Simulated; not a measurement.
# Angle-resolved view of four-layer CaHCl, part 2 of 3

How far below the vacuum do the levels of four-layer CaHCl lie, and where along the normal do they sit?

DFT, PBEsol, plane-wave PAW, default files, scalar-relativistic.

So far. Step 2 (The crystal that the slab is cut from): Forces of up to 1.11 eV/Å remain, so this geometry is not at rest at this level. At 1.6 GPa the cell is away from the equilibrium volume of this level: left free, it would expand. Step 3 (Relaxation): Moves this large partly reflect the lattice, which isn't this functional's own: the parent crystal stands at 1.6 GPa.

### Step 4. Layer-resolved bands, DOS and potential

This is the main run. States are solved along the surface zone's path and weighed by where they lie along the normal, since photoemission sees the top layers.

Input file input.yaml:

```yaml
crystal:
  lattice:
    - [3.851, 0.0, 0.0]
    - [0.0, 3.851, 0.0]
    - [0.0, 0.0, 39.76821]
  atoms:
    - { symbol: Cl, position: [0.5, 0.0, 0.7997499821] }
    - { symbol: Ca, position: [0.0, 0.5, 0.7722505985] }
    - { symbol: H, position: [0.5, 0.5, 0.7410043501] }
    - { symbol: H, position: [0.0, 0.0, 0.7410043501] }
    - { symbol: Ca, position: [0.5, 0.0, 0.7095641224] }
    - { symbol: Cl, position: [0.0, 0.5, 0.6847032555] }
    - { symbol: Cl, position: [0.5, 0.0, 0.636449985] }
    - { symbol: Ca, position: [0.0, 0.5, 0.6117218354] }
    - { symbol: H, position: [0.5, 0.5, 0.580254483] }
    - { symbol: H, position: [0.0, 0.0, 0.580254483] }
    - { symbol: Ca, position: [0.5, 0.0, 0.5488132152] }
    - { symbol: Cl, position: [0.0, 0.5, 0.524140552] }
    - { symbol: Cl, position: [0.5, 0.0, 0.475859448] }
    - { symbol: Ca, position: [0.0, 0.5, 0.4511867848] }
    - { symbol: H, position: [0.5, 0.5, 0.419745517] }
    - { symbol: H, position: [0.0, 0.0, 0.419745517] }
    - { symbol: Ca, position: [0.5, 0.0, 0.3882781646] }
    - { symbol: Cl, position: [0.0, 0.5, 0.363550015] }
    - { symbol: Cl, position: [0.5, 0.0, 0.3152967445] }
    - { symbol: Ca, position: [0.0, 0.5, 0.2904358776] }
    - { symbol: H, position: [0.5, 0.5, 0.2589956499] }
    - { symbol: H, position: [0.0, 0.0, 0.2589956499] }
    - { symbol: Ca, position: [0.5, 0.0, 0.2277494015] }
    - { symbol: Cl, position: [0.0, 0.5, 0.2002500179] }
kpoints:
  mp_grid: { grid: [8, 8, 1] }
scf:
  occupations: { method: fermi_dirac, width: 0.02 }
  n_extra_bands: 21
hamiltonian:
  xc: pbesol
  pseudopotentials: { kind: paw }
output:
  forces: true
  write_potential: true
  volumetric_format: []
  dos:
    projected:
      site_lists:
        layer_1: [0]
        layer_2: [1]
        layer_3: [2, 3]
        middle: [11, 12]
        other_layers: [4, 5, 6, 7, 8, 9, 10, 13, 14, 15, 16, 17, 18, 19, 20, 21, 22, 23]
    de: 0.05
    e_range: [-30, 12]
    method: { smearing: { sigma: 0.12, scheme: gaussian } }
  eigenstates:
    kpoints:
      - [0.5, 0.5, 0.0]
      - [0.46428571, 0.46428571, 0.0]
      - [0.42857143, 0.42857143, 0.0]
      - [0.39285714, 0.39285714, 0.0]
      - [0.35714286, 0.35714286, 0.0]
      - [0.32142857, 0.32142857, 0.0]
      # [... 26 more points ...]
      - [0.5, 0.4, 0.0]
      - [0.5, 0.45, 0.0]
    e_range: [-8.0, 6.0]
    unfold:
      supercell_matrix: [[1, 0, 0], [0, 1, 0], [0, 0, 1]]
      layers:
        axis: 3
        edges: [0.099667, 0.274715, 0.425532, 0.574468, 0.725282, 0.900331]
```

Run with:

```bash
> dft run input.yaml --threads 4 --pin off --max-ram 14336MiB --backend cpu --events-out ev --progress --plain --runs-dir out
```

Numbers of over 12 decimals in the logs are rounded to 6 here.

Log:

```text
[...]
Crystal: 24 atoms, lattice volume = 589.771 Å³
Basis set: ecut = 420 eV, 11613 PW (Γ), exchange–correlation on 54×54×540 points (8 copies of the dense FFT grid, shifted against one another)
Bands: 93, of which v1, the nominal top of the filled ones, is band 72 counted from 1 (71 counted from 0)
Symmetry: 16 space group operations
[...]
k-points: 15 of 64
[...]
SCF iter   1: F=—  HF=-22998.352802 eV  |F-HF|=—  |Δ(HF+E_count)|=         —  Δρ=4.95e-3  dr2=1.39e-1  ethr=1.77e-3  ⟨swp⟩=16.4  Hψ=9850  notcnv=0  defer=17
[...]
SCF iter   7: F=-22998.309548 eV  HF=-22998.309548 eV  |F-HF|=1.26e-8  |Δ(HF+E_count)|=   1.60e-7  Δρ=2.30e-6  dr2=3.78e-8  ethr=6.94e-11  ⟨swp⟩=32.9  Hψ=13885  notcnv=0
SCF 1 converged in 7 iterations: F = -22998.309548 eV  dr2 = 3.78e-8
[...]
SCF converged after 7 iterations
Free energy (F): -22998.309548 eV
[...]
Internal energy: -22998.309548 eV  (E = F + TS)
E sigma→0 (E₀):  -22998.309548 eV
Fermi energy:    3.067369 eV
[...]
--- Forces (eV/Å), atoms counted from 1 ---
  atom   1  Cl     0.00000000     0.00000000     0.04948298
  atom   2  Ca     0.00000000     0.00000000     0.08092887
  atom   3  H      0.00000000     0.00000000     0.00828486
  atom   4  H      0.00000000     0.00000000     0.00828486
  atom   5  Ca     0.00000000     0.00000000     0.02973888
  atom   6  Cl    -0.00000000     0.00000000     0.02170268
  atom   7  Cl    -0.00000000     0.00000000     0.00829882
  atom   8  Ca     0.00000000     0.00000000    -0.00686711
  atom   9  H     -0.00000000     0.00000000     0.00303169
  atom  10  H     -0.00000000    -0.00000000     0.00303169
  atom  11  Ca    -0.00000000     0.00000000     0.00615613
  atom  12  Cl     0.00000000     0.00000000    -0.00934399
  atom  13  Cl    -0.00000000     0.00000000     0.00934399
  atom  14  Ca    -0.00000000     0.00000000    -0.00615613
  atom  15  H     -0.00000000    -0.00000000    -0.00303169
  atom  16  H     -0.00000000     0.00000000    -0.00303169
  atom  17  Ca     0.00000000     0.00000000     0.00686711
  atom  18  Cl     0.00000000     0.00000000    -0.00829882
  atom  19  Cl    -0.00000000     0.00000000    -0.02170268
  atom  20  Ca     0.00000000     0.00000000    -0.02973888
  atom  21  H      0.00000000     0.00000000    -0.00828486
  atom  22  H      0.00000000     0.00000000    -0.00828486
  atom  23  Ca     0.00000000     0.00000000    -0.08092887
  atom  24  Cl    -0.00000000     0.00000000    -0.04948298
  max |Σ_I F_I| component: 1.39e-17 eV/Å
--- Band table (eV; the first three rows and the last of 15) ---
  k-point 0: bands = [... 68 lower, 1.0323, 1.0366, 1.0563, 1.0645, 4.9514, 5.1222, 5.3275, 5.4595, ... 17 higher]
  k-point 1: bands = [... 68 lower, 1.0403, 1.0722, 1.1034, 1.1116, 5.2398, 5.3807, 5.5521, 5.6711, ... 17 higher]
  k-point 2: bands = [... 68 lower, 1.0379, 1.0541, 1.1153, 1.1164, 5.7854, 5.8960, 5.9514, 5.9807, ... 17 higher]
  k-point 14: bands = [... 68 lower, 0.4900, 0.4900, 0.5937, 0.5937, 5.6974, 5.6974, 5.9196, 5.9196, ... 17 higher]
```

Run time: 1.7 min. Hardware: 4 threads of Arm Neoverse N1, shared host; peak memory 2.2 GiB.

Numbers from this step:

```
free energy                                    : -22998.3095 eV
Fermi energy                                   : 3.067 eV
gap on the k-mesh                              : 3.816 eV
zero of energy                                 : valence-band maximum
share of occupied states in no projected shell : 0.0163 of the occupied states in the window
ionisation potential, upper face               : 6.605 eV
ionisation potential, lower face               : 6.605 eV
```

A(k,E), total over k along the path and E. Zero: valence-band maximum.

Ten even steps from '_' (0.2 eV⁻¹) to '@' (16.4 eV⁻¹), each cell a mean:
```
........::--##@@##++----------------======++##%%%%%%%%%%##==--::......
::::------====++@@@@%%%%%%%%%%%%%%##****%%@@%%%%%%%%##**++==------::::
--------::::::::::==++++==------==++****==--::::::::........::--------
____________________..::::::::::::::..________________________________
__________________________......______________________________________
______________________________________________________________________
______________________________________________________________________
______________________________________________________________________
______________________________________________________________________
______________________________________________________________________
______________________..__________....________________________________
..........::--==++++++++==========++++++++++============--::..........
++++++++++++==--::::::::::::::::::::::::::::::::::::----==++++++++++++
......................::==++**++==--::::..............................
------==++++++**####%%%%##++==++**####********++++++++++++====--------
@@%%%%####****++++========++++++==++++**++++**##%%%%%%%%######%%%%%%@@
++++++++==--------========------------------::::::::::--==++++++++++++
....::::==++****++--::............::::--------::::::::::::::::::......
========--::::..::::::----------------::::::--========================
__________________________________________......______________________
______________________________________________________________________
______________________________________________________________________
```
Columns: k along the path (Å⁻¹) from 0 to 2.79; rows upwards: E (eV) from -5.77 to 6.03.

A(k,E), top over k along the path and E. Zero: valence-band maximum.

Ten even steps from '0' (0.02 eV⁻¹) to '9' (2.95 eV⁻¹), each cell a mean:
```
11112257643333334456556777665432111
33344456899988888765666555555544333
33332222234443334555433322211123333
00000000000122222110000000000000000
00000000000000000000000000000000000
00000000000000000000000000000000000
00000000000000000000000000000000000
00000000000000000000000000000000000
00000000000000000000000000000000000
00000000000000000000000000000000000
00000000001110001110000000000000000
11112345555554445555555555443211111
66666542211222222222222233334566666
22111100011235554322222222111111222
55444444689986567876666666776544455
56667898742222222234433333345676665
55554322111111111122332222234445555
00000111111000000001122333221100000
00000000011112221111000000000000000
00000000000000000000000000000000000
00000000000000000000000000000000000
00000000000000000000000000000000000
```
Columns: k along the path (Å⁻¹) from 0 to 2.79; rows upwards: E (eV) from -5.77 to 6.03.

A(k,E), middle over k along the path and E. Zero: valence-band maximum.

Ten even steps from '_' (0.04 eV⁻¹) to '@' (3.96 eV⁻¹), each cell a mean:
```
........::--##@@**==--::::::--::::::--==--++######%%%%%%##==::........
::::::::------++%%%%##############******%%@@@@%%%%%%**++==------::::::
::::::::::::::::::==++==--::::::--==****==--::..............::::::::::
____________________..::::::::::::::..________________________________
__________________________......______________________________________
______________________________________________________________________
______________________________________________________________________
______________________________________________________________________
______________________________________________________________________
______________________________________________________________________
______________________________________________________________________
______......::----====----------------------------------::......______
==========----::::....::::::::::::::::..::::::::::::::::--============
......................::--++**++--::::....____________________........
::::::--==++++**********++------++++********++====--------------::::::
@@@@%%##**++==------====++++++++++******++**##@@@@@@@@@@%%######%%@@@@
====++====------==++++++++========--------::::::::::::--==++++++++++==
::::::--++##%%%%**==--::::......::::----====::..........::::::::::::::
****++++==--::::::::------::::::------::::--==++++++++++++++++++******
________________________________________..............________________
______________________________________________________________________
______________________________________________________________________
```
Columns: k along the path (Å⁻¹) from 0 to 2.79; rows upwards: E (eV) from -5.77 to 6.03.

Peaks of A(k,E) at the labelled points: for each region the eleven nearest the zero at most, each over 6 % of that point's highest, and the highest may be left out; weight and spread sum the levels within three half widths or 0.3 eV, so near peaks share levels. Peaks of the spectral function, the first 40 of 72 rows:

```
point  weight on  E (eV)  A (1/eV)  weight near the peak  rms spread of levels (eV)
    M      total   -3.83     13.14                     6                      0.007
    M      total   -2.59     21.77                    14                      0.158
    M      total   -2.27     14.52                    16                      0.192
    M      total   -1.73     6.429                     4                      0.207
    M      total   -0.73     12.08                     8                      0.114
    M      total    4.59     6.198                     4                      0.111
    M      total    4.77     6.507                     6                      0.245
    M      total    5.15      5.85                     6                      0.306
    M      total    5.53     5.358                     4                      0.189
    M        top   -2.59     4.373                 2.092                      0.069
    M        top   -1.71     2.329                 1.025                      0.072
    M        top   -0.75     2.778                 1.623                      0.091
    M        top    4.77     1.321                 1.223                      0.239
    M        top    5.15     1.357                 1.266                      0.287
    M        top    5.51     0.896                 0.818                      0.183
    M     middle   -3.83     4.307                 1.994                      0.008
    M     middle   -2.53     4.226                 3.914                      0.202
    M     middle   -2.29     4.043                 3.914                      0.202
    M     middle   -0.59     2.009                 1.399                      0.129
    M     middle    4.57     1.315                  0.66                      0.092
    M     middle    5.15     1.446                 1.131                      0.252
    M     middle    5.53     1.186                 0.984                      0.188
    Γ      total   -3.87     6.158                     4                      0.112
    Γ      total   -3.11      3.81                     2                      0.196
    Γ      total   -2.53     15.02                     9                      0.173
    Γ      total   -1.43     19.83                    10                      0.053
    Γ      total   -0.61     4.559                     3                      0.269
    Γ      total   -0.11     11.74                     6                      0.085
    Γ      total    4.23     5.175                     4                      0.194
    Γ      total    5.37     18.91                    12                      0.151
    Γ      total    6.09     6.993                     3                      0.048
    Γ        top   -3.83     0.972                 0.489                      0.071
    Γ        top   -3.13     0.335                 0.237                      0.187
    Γ        top   -2.73     0.518                 0.476                      0.312
    Γ        top   -2.29     0.828                 0.406                      0.116
    Γ        top   -2.09     0.816                 0.405                      0.115
    Γ        top   -1.49     4.355                 2.003                      0.007
    Γ        top   -0.61     0.991                 0.648                      0.244
    Γ        top   -0.09     2.105                  1.12                      0.096
    Γ        top    4.21     0.855                   0.5                      0.153
```

The DOS has structure finer than the step of the table below, so its rows give means over 1 eV, whole bins alone (the curve runs from -21.6 to 5.66 eV). Peaks (eV: height): total -19.5: 144, -1.8: 34.6, -0.4: 29.2, 5.3: 30.7; Cl 3p -3.7: 18.6, -2.5: 22.2, -1.8: 32.2, -0.4: 9.35; H 1s -0.4: 16.8; Ca 4s -14.3: 0.960, -3.8: 2.07, -3.0: 1.18, 5.0: 3.16; Ca 3d* 5.3: 27.3.

* holds the states left over by the projection beside any projected weight of its own. DOS against E, zero at the valence-band maximum; means over each step; 7 of 8 lines; values in states/eV/cell:

```
E (eV)    total    Cl 3p     H 1s   Ca 4s  Ca 3d*    Ca 4p   Cl 3s
   -21        0        0        0       0       0        0       0
   -20     36.8    0.131    0.221  0.0749       0        0   0.118
   -19     11.2   0.0371   0.0169  0.0126       0        0  0.0184
   -18        0        0        0       0       0        0       0
   -17        0        0        0       0       0        0       0
   -16        0        0        0       0       0        0       0
   -15    0.235   6.1e-4   5.5e-5  0.0428       0  0.00413   0.187
   -14     13.2   0.0279  0.00869   0.649       0    0.165    12.3
   -13     2.56  0.00166  0.00133  0.0753       0   0.0187    2.46
   -12        0        0        0       0       0        0       0
   -11        0        0        0       0       0        0       0
   -10        0        0        0       0       0        0       0
    -9        0        0        0       0       0        0       0
    -8        0        0        0       0       0        0       0
    -7        0        0        0       0       0        0       0
    -6        0        0        0       0       0        0       0
    -5  0.00100   6.7e-4   1.3e-4  1.9e-4       0   3.5e-6       0
    -4     9.89     7.64    0.955    1.02   0.115   0.0819  0.0793
    -3     13.1     10.8     1.15   0.730   0.219    0.107  0.0925
    -2     24.1     22.0     1.05   0.254   0.618    0.110  0.0557
    -1     5.45     2.06     2.87   0.127   0.325   0.0455  0.0179
     0     11.5     3.31     6.99   0.270   0.804   0.0762  0.0313
     1        0        0        0       0       0        0       0
     2        0        0        0       0       0        0       0
     3        0        0        0       0  4.9e-5        0       0
     4    0.744  0.00330  0.00124  0.0182   0.721   1.4e-5  5.1e-4
     5     19.1    0.228   0.0895    2.16    16.4  0.00484   0.147
```

Simulated valence spectra by photon energy, shown to 13 eV, since a deeper line would dwarf them at some energies; the 100 % can be that line's tail at the edge; this run's widths, added to any smearing of the DOS itself: Gaussian 0.2 eV, Lorentzian 0.2 eV plus 0.08 an eV of depth. The intensity by binding energy, zero at the valence-band maximum; values in % of the maximum within 13 eV:

```
binding energy (eV)  21.2 eV  40.8 eV  1253.6 eV  1486.7 eV  9251.7 eV
               -1.0     1.89     2.72       1.98       2.05       1.02
               -0.5     4.11     6.73       3.21       3.30       1.44
                0.0     29.0     58.4       13.9       14.1       4.99
                0.5     52.9     88.8       29.6       30.0       11.1
                1.0     16.9     20.9       13.7       13.8       4.53
                1.5     56.6     40.4       55.0       54.7       13.3
                2.0     93.7     71.5       95.4       95.8       25.3
                2.5     62.1     46.9       67.5       68.6       21.5
                3.0     34.4     27.4       40.2       41.5       17.2
                3.5     17.4     16.0       26.4       28.3       15.0
                4.0     10.6     10.4       19.1       20.8       13.0
                4.5     3.71     3.75       6.76       7.32       4.72
                5.0     1.85     2.09       3.76       4.06       2.77
                5.5     1.19     1.54       2.90       3.14       2.36
                6.0    0.844     1.30       2.58       2.81       2.32
                6.5    0.637     1.18       2.48       2.72       2.43
                7.0    0.500     1.14       2.51       2.77       2.64
                7.5    0.405     1.16       2.64       2.93       2.96
                8.0    0.334     1.22       2.86       3.19       3.38
                8.5    0.281     1.33       3.17       3.57       3.95
                9.0    0.240     1.49       3.61       4.08       4.71
                9.5    0.208     1.74       4.22       4.79       5.75
               10.0    0.181     2.10       5.08       5.79       7.23
               10.5    0.160     2.64       6.35       7.27       9.41
               11.0    0.142     3.52       8.30       9.55       12.8
               11.5        -     5.06       11.6       13.4       18.6
               12.0        -     8.07       17.8       20.7       29.3
               12.5        -     14.9       31.3       36.4       52.4
```

Maxima picked by a test of local sharpness, so broad peaks and shoulders can be missing; peaks within 0.45 eV of a curve's cut are left out. Valence peaks, by row:

```
photon energy (eV)  binding energy (eV)  height (% of the maximum within 13 eV)  main shell  its share (%)
              21.2                1.868                                     100       Cl 3p          93.83
              21.2               0.3683                                   60.55       Cl 3p           46.9
              40.8                19.67                                   56.54       Ca 3p          98.31
              40.8                13.47                                   43.26       Cl 3s          96.65
              40.8                1.868                                    74.3       Cl 3p          55.35
              40.8               0.3683                                     100      Ca 3d*          58.48
              1254                19.62                                   185.9       Ca 3p          98.88
              1254                13.57                                   95.79       Cl 3s          95.24
              1254                1.868                                     100       Cl 3p          97.59
              1254               0.3683                                    33.7       Cl 3p          88.82
              1487                19.62                                   196.7       Ca 3p          98.74
              1487                13.62                                     113       Cl 3s           95.6
              1487                1.868                                     100       Cl 3p          97.33
              1487               0.3683                                      34       Cl 3p             88
              9252                19.62                                   69.51       Ca 3p          93.73
              9252                13.77                                   190.2       Cl 3s           98.5
              9252                3.718                                   16.16       Cl 3p          49.55
              9252                1.918                                    25.6       Cl 3p          85.47
              9252               0.4183                                   12.18       Cl 3p          55.28
```

[end of part 2 of 3]

[Logs are printed without paths, hosts, clocks, repeated set-up lines and the standing remarks that a program may print on its own settings, such as how far it seeks lower states.]

[Hosts, paths, dates, database ids (printed as entryN), source tags and the programs' standing remarks are cut or masked in the printed files.]

[Maps of the electrostatic potential energy from the program leave out the sawtooth potential of an applied field or a dipole correction, so their vacuum need not be flat; work functions include it.]
